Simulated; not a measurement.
**What KCaF3 (Pm-3m) distorts into**

Aim: this structure of KCaF3 (Pm-3m) is to be tested for unstable modes, and one is followed downhill.

Method: DFT PBEsol, scalar-relativistic, plane waves, PAW; PAW set soft_1.

### Step 1. Starting point

The structure is cubic, space group Pm-3m (No. 221). Conventional cell: a = 4.407 Å, b = 4.407 Å, c = 4.407 Å, α = 90.00°, β = 90.00°, γ = 90.00°. Nearest to K lie 12 F at 3.12 Å. Ca has 6 F at 2.20 Å nearest. F has 2 Ca at 2.20 Å and 4 K at 3.12 Å nearest. Farther neighbours and most contacts between anions are not listed.

### Step 2. The dispersion

The cell comes from relaxations at this level that are not shown. Stability and thermal properties need the whole zone. Linear response on a 4×4×4 q mesh gives force constants as far as a supercell of that size would, and the tensors from the zone-centre run are typed in so that the long-range dipole term is interpolated apart.

Input file input.yaml:

```yaml
crystal:
  lattice:
    - [4.4069609864, 0.0, 0.0]
    - [0.0, 4.4069609864, 0.0]
    - [0.0, 0.0, 4.4069609864]
  atoms:
    - { symbol: K, position: [0.5, 0.5, 0.5] }
    - { symbol: Ca, position: [0.0, 0.0, 0.0] }
    - { symbol: F, position: [0.0, 0.5, 0.0] }
    - { symbol: F, position: [0.0, 0.0, 0.5] }
    - { symbol: F, position: [0.5, 0.0, 0.0] }
kpoints:
  mp_grid: { grid: [8, 8, 8] }
hamiltonian:
  xc: pbesol
  pseudopotentials: { kind: paw, paw: { folder: soft_1 }, xc_functional: pbe }
scf:
  occupations: { method: fixed }
output:
  eigenvalues: true
phonons:
  method: dfpt
  qmesh: [4, 4, 4]
  temperatures: { t_max: 1000, t_step: 50 }
  qpath:
    path:
      - [[0.0, 0.0, 0.0], [0.0, 0.5, 0.0], [0.5, 0.5, 0.0], [0.0, 0.0, 0.0], [0.5, 0.5, 0.5], [0.0, 0.5, 0.0]]
      - [[0.5, 0.5, 0.5], [0.5, 0.5, 0.0]]
    npoints: 10
  non_analytic_term:
    high_frequency_dielectric_tensor: [[2.0829, 0.0, 0.0], [0.0, 2.0829, 0.0], [0.0, 0.0, 2.0829]]
    born_effective_charges:
      - { species: K, tensor: [[1.1857, 0.0, 0.0], [0.0, 1.1857, 0.0], [0.0, 0.0, 1.1857]] }
      - { species: Ca, tensor: [[2.3294, 0.0, 0.0], [0.0, 2.3294, 0.0], [0.0, 0.0, 2.3294]] }
      - { species: F, tensor: [[-0.9114, 0.0, 0.0], [0.0, -1.6924, 0.0], [0.0, 0.0, -0.9114]] }
      - { species: F, tensor: [[-0.9114, 0.0, 0.0], [0.0, -0.9114, 0.0], [0.0, 0.0, -1.6924]] }
      - { species: F, tensor: [[-1.6924, 0.0, 0.0], [0.0, -0.9114, 0.0], [0.0, 0.0, -0.9114]] }
    source: "zone-centre run at this cell"
```

Launch:

```
$ dft run input.yaml --threads 4 --pin off --max-ram 10240MiB --backend cpu --events-out ev --progress --plain --runs-dir out
```

Numbers of over 12 decimals in the logs are rounded to 6 here.

What it wrote:

```text
Engine: dft, aarch64-unknown-linux-gnu
Pseudopotentials: kind: paw
Pseudopotential: K, paw, valence charge 9, recommended cutoff 420 eV (normal), soft_1/K.paw
Pseudopotential: Ca, paw, valence charge 10, recommended cutoff 420 eV (normal), soft_1/Ca.paw
Pseudopotential: F, paw, valence charge 7, recommended cutoff 420 eV (normal), soft_1/F.paw
Functional definition: PBEsol
  exchange = pbesol_x
  correlation = pbesol_c
Crystal: 5 atoms, lattice volume = 85.589 Å³
Basis set: ecut = 420 eV, 1743 PW (Γ), exchange–correlation on 60×60×60 points (8 copies of the dense FFT grid, shifted against one another)
Bands: 25, of which v1, the nominal top of the filled ones, is band 20 counted from 1 (19 counted from 0)
Symmetry: 48 space group operations
k-points: 35 of 512
Non-local potential: K, projectors of the file, l = 0: 3, l = 1: 2, l = 2: 2
Non-local potential: Ca, projectors of the file, l = 0: 3, l = 1: 2, l = 2: 2
Non-local potential: F, projectors of the file, l = 0: 2, l = 1: 2, l = 2: 1
PAW form: soft (Blöchl's): semilocal exchange-correlation on the pseudo side does not see the compensation charge
PAW frozen core: K, regenerated for the run's functional, and the local potential with it (the file was generated under x = pbe(κ = 0.804, μ = 0.219515), c = pbe(β = 0.066725))
PAW frozen core: Ca, regenerated for the run's functional, and the local potential with it (the file was generated under x = pbe(κ = 0.804, μ = 0.219515), c = pbe(β = 0.066725))
PAW frozen core: F, regenerated for the run's functional, and the local potential with it (the file was generated under x = pbe(κ = 0.804, μ = 0.219515), c = pbe(β = 0.066725))
PAW one-centre angular grid: K, 110 points (default); XC on 64 Gauss nodes
PAW one-centre angular grid: Ca, 110 points (default); XC on 64 Gauss nodes
PAW one-centre angular grid: F, 110 points (default); XC on 64 Gauss nodes
Initial density: superposition of atomic densities (chi_scale 0.1, normalization cell, long waves kept (reshape's long-wave potential 0.01 eV rms))
Initial wavefunctions: pseudopotential atomic-orbital guess
Functional: x = pbesol(κ = 0.804, μ = 0.123457), c = pbesol(β = 0.046)
SCF iter   1: F=—  HF=-5726.667329 eV  |F-HF|=—  |Δ(HF+E_count)|=         —  Δρ=1.82e-1  dr2=2.59e1  ethr=3.10e-3  ⟨swp⟩=6.4  Hψ=4205  notcnv=0  defer=68
preconditioner: auto → Resta (q_TF=auto, 2.403 Å⁻¹)  ε∞=3.5  [insulator: Δε(μ)=3.283 eV  Ē_g=15.368 eV  n_scr=18 (ndim 8)  ℏωp=24.1 eV  f_vac=0.000  ε∞_Penn≈3.5]
SCF iter   2: F=—  HF=-5720.755091 eV  |F-HF|=—  |Δ(HF+E_count)|=    5.91e0  Δρ=8.07e-2  dr2=3.31e0  ethr=3.10e-3  ⟨swp⟩=5.1  Hψ=2720  notcnv=0  defer=73
SCF iter   3: F=—  HF=-5719.978610 eV  |F-HF|=—  |Δ(HF+E_count)|=   7.76e-1  Δρ=2.10e-2  dr2=4.96e-1  ethr=3.10e-3  ⟨swp⟩=2.0  Hψ=1895  notcnv=0  defer=46
SCF iter   4: F=—  HF=-5719.878213 eV  |F-HF|=—  |Δ(HF+E_count)|=   1.00e-1  Δρ=6.59e-3  dr2=4.30e-2  ethr=1.24e-3  ⟨swp⟩=3.1  Hψ=1766  notcnv=0  defer=81
SCF iter   5: F=—  HF=-5719.881655 eV  |F-HF|=—  |Δ(HF+E_count)|=   3.44e-3  Δρ=1.28e-3  dr2=1.23e-3  ethr=1.08e-4  ⟨swp⟩=3.9  Hψ=1783  notcnv=0  defer=99
SCF iter   6: F=—  HF=-5719.882778 eV  |F-HF|=—  |Δ(HF+E_count)|=   1.12e-3  Δρ=3.81e-4  dr2=1.55e-4  ethr=3.08e-6  ⟨swp⟩=3.0  Hψ=1570  notcnv=0  defer=100
SCF iter   7: F=—  HF=-5719.882923 eV  |F-HF|=—  |Δ(HF+E_count)|=   1.45e-4  Δρ=6.39e-5  dr2=7.02e-6  ethr=3.87e-7  ⟨swp⟩=2.3  Hψ=1495  notcnv=0  defer=96
SCF iter   8: F=—  HF=-5719.882931 eV  |F-HF|=—  |Δ(HF+E_count)|=   8.39e-6  Δρ=2.40e-5  dr2=5.54e-7  ethr=1.75e-8  ⟨swp⟩=2.1  Hψ=1306  notcnv=0  defer=84
SCF iter   9: F=—  HF=-5719.882933 eV  |F-HF|=—  |Δ(HF+E_count)|=   1.50e-6  Δρ=3.44e-6  dr2=1.37e-8  ethr=1.39e-9  ⟨swp⟩=2.3  Hψ=1423  notcnv=0  defer=75
SCF iter  10: F=—  HF=-5719.882933 eV  |F-HF|=—  |Δ(HF+E_count)|=   3.78e-9  Δρ=5.71e-7  dr2=2.01e-10  ethr=3.42e-11  ⟨swp⟩=2.1  Hψ=1404  notcnv=0  defer=75
SCF iter  11: F=-5719.882933 eV  HF=-5719.882933 eV  |F-HF|=1.64e-11  |Δ(HF+E_count)|=  1.65e-10  Δρ=8.22e-8  dr2=5.50e-12  ethr=1.00e-12  ⟨swp⟩=11.7  Hψ=6868  notcnv=0
SCF 1 converged in 11 iterations: F = -5719.882933 eV  dr2 = 5.50e-12
  greatest PAW one-centre occupation: 0.996 electrons in one spin orbital (limit 2), on the Ca atom at site 1 (counted from 0), in its partial waves of l = 0
NSCF: frozen V_eff on 35 k-points
NSCF: frozen V_eff on 125 k-points
DFPT response loops at q = (0, 0, 0) (fractional): preconditioner auto → none (the input reference at scf.mixing.eps_inf says where Resta's filter doesn't serve); β = 0.50; Broyden in place of MSR1
NSCF: frozen V_eff on 400 k-points
DFPT response loops at q = (0, 0, 0.25) (fractional): mixed as the last ones told, above
NSCF: frozen V_eff on 250 k-points
DFPT response loops at q = (0, 0, -0.5) (fractional): preconditioner auto → Resta (q_TF=auto, 2.403 Å⁻¹)  ε∞=3.1 (no band partly filled); β = 1.00, the filter's whole step (`scf.mixing.beta` (0.50) is not read by the response loops at its default; to damp them type it under 1.00, their step now; it binds the ground state too); Broyden in place of MSR1
NSCF: frozen V_eff on 640 k-points
DFPT response loops at q = (0, 0.25, 0.25) (fractional): preconditioner auto → none (the input reference at scf.mixing.eps_inf says where Resta's filter doesn't serve); β = 0.50; Broyden in place of MSR1
NSCF: frozen V_eff on 400 k-points
DFPT response loops at q = (0, 0.25, -0.5) (fractional): preconditioner auto → Resta (q_TF=auto, 2.403 Å⁻¹)  ε∞=3.1 (no band partly filled); β = 1.00, the filter's whole step (`scf.mixing.beta` (0.50) is not read by the response loops at its default; to damp them type it under 1.00, their step now; it binds the ground state too); Broyden in place of MSR1
NSCF: frozen V_eff on 250 k-points
DFPT response loops at q = (0, -0.5, -0.5) (fractional): preconditioner auto → none (the input reference at scf.mixing.eps_inf says where Resta's filter doesn't serve); β = 0.50; Broyden in place of MSR1
NSCF: frozen V_eff on 1024 k-points
DFPT response loops at q = (0.25, 0.25, 0.25) (fractional): mixed as the last ones told, above
NSCF: frozen V_eff on 640 k-points
DFPT response loops at q = (0.25, 0.25, -0.5) (fractional): mixed as the last ones told, above
NSCF: frozen V_eff on 400 k-points
DFPT response loops at q = (0.25, -0.5, -0.5) (fractional): mixed as the last ones told, above
NSCF: frozen V_eff on 250 k-points
DFPT response loops at q = (-0.5, -0.5, -0.5) (fractional): mixed as the last ones told, above
SCF converged after 11 iterations
Free energy (F): -5719.882933 eV
Harris-Foulkes:  -5719.882933 eV  (|F-HF|=1.64e-11)
Internal energy: -5719.882933 eV  (E = F + TS)
E sigma→0 (E₀):  -5719.882933 eV
Fermi energy:    1.423916 eV
--- Per-component energies (eV) ---
  E_band       = -350.270959
  E_kinetic    = 1103.340892
  E_local      = -3196.046423  (includes V_loc(G=0)·N_el)
  E_nonlocal   = 367.025000
  E_hartree    = 1156.988376
  E_xc         = -490.258991
  E_vxc        = -618.862908  (∫ρ·V_xc dr)
  E_paw        = -2199.687867  (= ΣΔE_a)
  E_vpaw       = -319.706325  (= ΣTr[D̂ρ^β])
  E_aug_tail   = 0.002063  (compensation charges beyond the density's cutoff)
  E_ewald      = -2461.599992
  E_core_change = 0.354008  (= ΣΔE_core)
  E_smearing   = -0.000000  (= −TS)
  E_closure    = -0.000000  (closes the sum)
  Σ components = -5719.882933   (vs F -5719.882933, Δ=0.00e0)
--- Band table (eV; the first three rows and the last of 35) ---
  k-point 0: bands = [... 16 lower, 1.0102, 1.2757, 1.2757, 1.2757, 7.6805, 10.4088, 10.4088, 10.4088, ... 1 higher]
  k-point 1: bands = [... 16 lower, 0.9899, 1.1175, 1.2618, 1.2618, 7.8914, 10.4578, 10.5179, 10.5179, ... 1 higher]
  k-point 2: bands = [... 16 lower, 0.9094, 0.9406, 1.2337, 1.2337, 8.4583, 10.5878, 10.8021, 10.8021, ... 1 higher]
  k-point 34: bands = [... 16 lower, 0.0638, 1.4239, 1.4239, 1.4239, 11.2484, 11.2484, 11.2484, 11.7269, ... 1 higher]
--- Phonons (Γ-DFPT): 4 representative perturbations + reference (Σ response iterations 12) ---
  ASR residual: 8.750e-4 → 0.000e0 eV/Å²; symmetrization residual: 3.369e-6 eV/Å²
  ASR residual per site (eV/Å²): 9.91e-6 2.48e-4 8.75e-4 8.75e-4 8.75e-4
  Γ frequencies (cm⁻¹): -49.39 -49.39 -49.39 0.00 0.00 0.00 55.48 55.48 55.48 181.35 181.35 181.35 421.48 421.48 421.48
--- Phonons (arbitrary-q DFPT): 10 irreducible q on the 4×4×4 mesh ---
  q = [0.0000, 0.0000, 0.0000] (star 1, of the zone-centre solve; hermiticity 7.23e-7, symmetrization 4.96e-13): -49.39 -49.39 -49.39 0.00 0.00 0.00 55.48 55.48 55.48 181.35 181.35 181.35 421.48 421.48 421.48
  q = [0.0000, 0.0000, 0.2500] (star 6, 9 solved perturbations in 1560 linear systems a pass and spin channel, the states on 200 of 512 k-point pairs; hermiticity 5.03e-7, symmetrization 1.13e-13): -42.83 -42.83 29.55 29.55 67.63 78.45 78.45 89.96 135.57 171.41 171.41 269.54 421.24 421.24 490.22
  q = [0.0000, 0.0000, -0.5000] (star 3, 9 solved perturbations in 975 linear systems a pass and spin channel, the states on 125 of 512 k-point pairs; hermiticity 5.65e-7, symmetrization 2.90e-13): -32.84 -32.84 27.24 27.24 77.66 109.94 109.94 110.57 147.69 154.48 154.48 348.49 421.00 421.00 448.67
  q = [0.0000, 0.2500, 0.2500] (star 12, 9 solved perturbations in 2460 linear systems a pass and spin channel, the states on 320 of 512 k-point pairs; hermiticity 4.41e-7, symmetrization 7.20e-14): -58.47 -32.18 -31.57 49.12 62.81 79.91 98.14 114.86 153.04 162.11 243.63 265.75 409.06 421.00 493.92
  q = [0.0000, 0.2500, -0.5000] (star 12, 15 solved perturbations on 200 of 512 k-point pairs; hermiticity 5.66e-7, symmetrization 1.54e-14): -69.07 -33.60 -6.95 15.13 65.40 104.86 111.34 124.16 146.11 179.92 240.63 334.27 398.52 420.76 473.33
  q = [0.0000, -0.5000, -0.5000] (star 3, 9 solved perturbations in 975 linear systems a pass and spin channel, the states on 125 of 512 k-point pairs; hermiticity 4.18e-7, symmetrization 4.63e-14): -95.79 -52.31 -52.31 35.20 98.23 98.23 128.50 128.50 130.35 203.02 319.45 319.45 383.57 420.52 470.01
  q = [0.2500, 0.2500, 0.2500] (star 8, 4 solved perturbations in 1376 linear systems a pass and spin channel, the states on 512 of 512 k-point pairs; hermiticity 3.26e-7, symmetrization 2.45e-13): -55.38 -52.41 -52.41 24.92 24.92 61.10 144.35 144.35 157.74 235.34 235.34 261.92 408.80 408.80 499.07
  q = [0.2500, 0.2500, -0.5000] (star 12, 9 solved perturbations in 2460 linear systems a pass and spin channel, the states on 320 of 512 k-point pairs; hermiticity 3.50e-7, symmetrization 1.81e-13): -72.51 -63.92 -40.88 -29.86 17.76 50.19 148.43 169.95 181.91 223.74 240.26 323.35 394.54 408.54 487.48
  q = [0.2500, -0.5000, -0.5000] (star 6, 9 solved perturbations in 1560 linear systems a pass and spin channel, the states on 200 of 512 k-point pairs; hermiticity 3.40e-7, symmetrization 5.96e-14): -96.42 -68.70 -68.70 -7.20 -7.20 15.87 174.28 174.28 199.63 221.51 311.60 311.60 383.43 402.37 485.47
  q = [-0.5000, -0.5000, -0.5000] (star 1, 4 solved perturbations in 350 linear systems a pass and spin channel, the states on 125 of 512 k-point pairs; hermiticity 5.34e-7, symmetrization 3.28e-13): -97.05 -97.05 -97.05 -30.19 -30.19 -30.19 196.69 196.69 196.69 302.76 302.76 302.76 383.29 383.29 486.25
  sum rule: each row above includes the acoustic sum rule's correction from the zone centre's row sums; it moved no ω² by more than (3.54 cm⁻¹)²
  mesh force constants: q→R imaginary residual 8.38e-19; ASR residual 8.750e-4 → 0.000e0 eV/Å²; symmetrization residual 8.882e-15 eV/Å²
  interpolated dispersion: 63 rows × 15 modes
  density of states and harmonic sums: on the 16×16×16 q-mesh, interpolated from the force constants of a 4×4×4 supercell (with the dipole–dipole term of supplied tensors)
  largest difference from the sums on the solved wave vectors: F 1.50e-2 eV, S 2.55e-5 and C_V 1.04e-5 eV/K
  zero-point energy: 0.161539 eV/cell   skipped modes (ω ≤ 0): 532, of them read as no rigid motion or as one in doubt: 529 (3.206e0 modes/cell left out, lowest -97.05 cm⁻¹)   left out of the sums: 2.14e-1 of the cell's modes: C_V's classical limit lies that fraction below 3 k_B per atom; for a crystal, a wire or a layer, F and S can be off by more, and a phonons.interpolated_qmesh denser along its periods is the remedy for the sampling
```

Run time: 12 min. Hardware: 4 threads of Arm Neoverse V1, shared host; peak memory 2.5 GiB; 47 min of CPU time.

Reading the cycles: dr2 is the Hartree energy of the density residual (eV), the measure of convergence; HF is the Harris–Foulkes estimate of the energy, which meets the free energy F at convergence.

This step gave:

```
gap on the k-mesh                                       : 6.257 eV
volume per atom                                         : 17.12 Å³
sum-rule residual before enforcement                    : 8.75e-4 eV/Å²
lowest frequency on the path                            : -97.05 cm⁻¹
point group                                             : m-3m
highest frequency on the path or at a solved wavevector : 511.1 cm⁻¹
highest optical mode at the zone centre (no LO-TO term) : 421.5 cm⁻¹
lowest optical zone-centre mode                         : -49.39 cm⁻¹
lowest mode on the q mesh (acoustic modes at Γ apart)   : -97.05 cm⁻¹
```

Frequencies (cm⁻¹) solved at each irreducible wavevector; negative means imaginary. Frequencies by wavevector, by row:

```csv
q in reciprocal lattice units,star,mode 1,mode 2,mode 3,mode 4,mode 13,mode 14,mode 15
0 0 0,1,-49.4,-49.4,-49.4,0,421.5,421.5,421.5
0 0 0.25,6,-42.8,-42.8,29.6,29.6,421.2,421.2,490.2
0 0 -0.5,3,-32.8,-32.8,27.2,27.2,421,421,448.7
0 0.25 0.25,12,-58.5,-32.2,-31.6,49.1,409.1,421,493.9
0 0.25 -0.5,12,-69.1,-33.6,-7,15.1,398.5,420.8,473.3
0 -0.5 -0.5,3,-95.8,-52.3,-52.3,35.2,383.6,420.5,470
0.25 0.25 0.25,8,-55.4,-52.4,-52.4,24.9,408.8,408.8,499.1
0.25 0.25 -0.5,12,-72.5,-63.9,-40.9,-29.9,394.5,408.5,487.5
0.25 -0.5 -0.5,6,-96.4,-68.7,-68.7,-7.2,383.4,402.4,485.5
-0.5 -0.5 -0.5,1,-97,-97,-97,-30.2,383.3,383.3,486.2
```

Interpolated from a 4×4×4 q mesh, with the LO-TO term (at Γ the limit along the path; where Γ stands inside the path, tables give the limit on arrival). Phonon branches along the path, in cm⁻¹:

```csv
point,branch 1,branch 2,branch 3,branch 4,branch 12,branch 13,branch 14,branch 15
Γ,-49,-49,0,0,219,422,422,511
halfway,-43,-43,30,30,270,421,421,490
X,-33,-33,27,27,348,421,421,449
halfway,-69,-34,-7,15,334,398,421,473
M,-96,-52,-52,35,319,384,420,470
halfway,-58,-32,-32,49,266,409,421,494
Γ,-49,-49,0,0,219,422,422,511
halfway,-55,-52,-52,25,262,409,409,499
R,-97,-97,-97,-30,303,383,383,486
halfway,-72,-64,-41,-30,323,394,408,488
X,-33,-33,27,27,348,421,421,449
jump to R,-97,-97,-97,-30,303,383,383,486
halfway,-96,-69,-69,-7,312,383,402,486
M,-96,-52,-52,35,319,384,420,470
```

Symmetry leaves 10 wavevectors to solve. The lowest mode among them, the acoustic zeros apart, lies at q = (-0.5, -0.5, -0.5) and is imaginary, 97.0i cm⁻¹, so the energy falls along it.

### Step 3. The mode frozen in, largest atomic shift 0 Å

The mode followed lies at q = (-0.5, -0.5, -0.5) with frequency 97.0i cm⁻¹ and is 3-fold degenerate, the softest among the wavevectors solved. At small amplitude the distorted cell has space group no. 74 by a symmetry search on the positions. The undistorted cell that holds it gives the zero of energy on the same k mesh.

System of this step: KCaF3. Symmetry: Pm-3m, No. 221, cubic system. Conventional cell: a = 4.407 Å, b = 4.407 Å, c = 4.407 Å, α = 90.00°, β = 90.00°, γ = 90.00°. K has 12 F at 3.12 Å nearest. Nearest to Ca lie 6 F at 2.20 Å. F has 2 Ca at 2.20 Å and 4 K at 3.12 Å nearest. Farther neighbours and most contacts between anions are not listed.

Input file input.yaml:

```yaml
crystal:
  lattice:
    - [4.4069609864, 4.4069609864, 0.0]
    - [4.4069609864, 0.0, 4.4069609864]
    - [4.4069609864, 0.0, -4.4069609864]
  atoms:
    - { symbol: K, position: [0.5, 0.25, 0.75] }
    - { symbol: K, position: [0.5, 0.75, 0.25] }
    - { symbol: Ca, position: [0.0, 0.0, 0.0] }
    - { symbol: Ca, position: [0.0, 0.5, 0.5] }
    - { symbol: F, position: [0.5, 0.75, 0.75] }
    - { symbol: F, position: [0.5, 0.25, 0.25] }
    - { symbol: F, position: [0.0, 0.25, 0.75] }
    - { symbol: F, position: [0.0, 0.75, 0.25] }
    - { symbol: F, position: [0.0, 0.25, 0.25] }
    - { symbol: F, position: [0.0, 0.75, 0.75] }
kpoints:
  mp_grid: { grid: [6, 6, 6] }
hamiltonian:
  xc: pbesol
  pseudopotentials: { kind: paw, paw: { folder: soft_1 }, xc_functional: pbe }
scf:
  occupations: { method: gaussian, width: 0.02 }
output:
  forces: true
  stress: true
  eigenvalues: true
```

What it wrote:

```text
[...]
Crystal: 10 atoms, lattice volume = 171.178 Å³
Basis set: ecut = 420 eV, 3383 PW (Γ), exchange–correlation on 90×90×90 points (8 copies of the dense FFT grid, shifted against one another)
Bands: 50, of which v1, the nominal top of the filled ones, is band 40 counted from 1 (39 counted from 0)
Symmetry: 96 space group operations
[...]
k-points: 16 of 216
[...]
k-point 0: bands = [... 36 lower, 1.2757, 1.4240, 1.4240, 1.4240, 7.6806, 10.4087, 10.4087, 10.4087, ... 5 higher]
  k-point 1: bands = [... 36 lower, 1.2164, 1.3742, 1.3742, 1.3951, 7.9603, 10.5020, 10.5020, 10.5755, ... 5 higher]
  k-point 2: bands = [... 36 lower, 1.1185, 1.2539, 1.2539, 1.3172, 8.6980, 10.6380, 10.7455, 10.7455, ... 5 higher]
  k-point 15: bands = [... 36 lower, 1.0534, 1.1205, 1.1548, 1.3396, 10.0476, 10.5743, 10.6342, 10.8845, ... 5 higher]
[key lines of the parts left out:]
SCF converged after 9 iterations
Free energy (F): -11439.765690 eV
Fermi energy:    4.552329 eV
P = ⅓ Tr σ = -0.0022 GPa (-0.022 kbar)
```

The job ended after 3 s (4 threads; peak memory 0.55 GiB).

Numbers from this step:

```yaml
pressure: -0.002238 GPa
energy_from_the_undistorted_cell: 0 meV/atom
```

At this level the gap is 6.26 eV on the k-mesh of the self-consistent run, which can miss the band edges.

[end of part 1 of 3]

[Logs are printed without paths, hosts, clocks, repeated set-up lines and the standing remarks that a program may print on its own settings, such as how far it seeks lower states.]

[Hosts, paths, dates, database ids (printed as entryN), source tags and the programs' standing remarks are cut or masked in the printed files.]
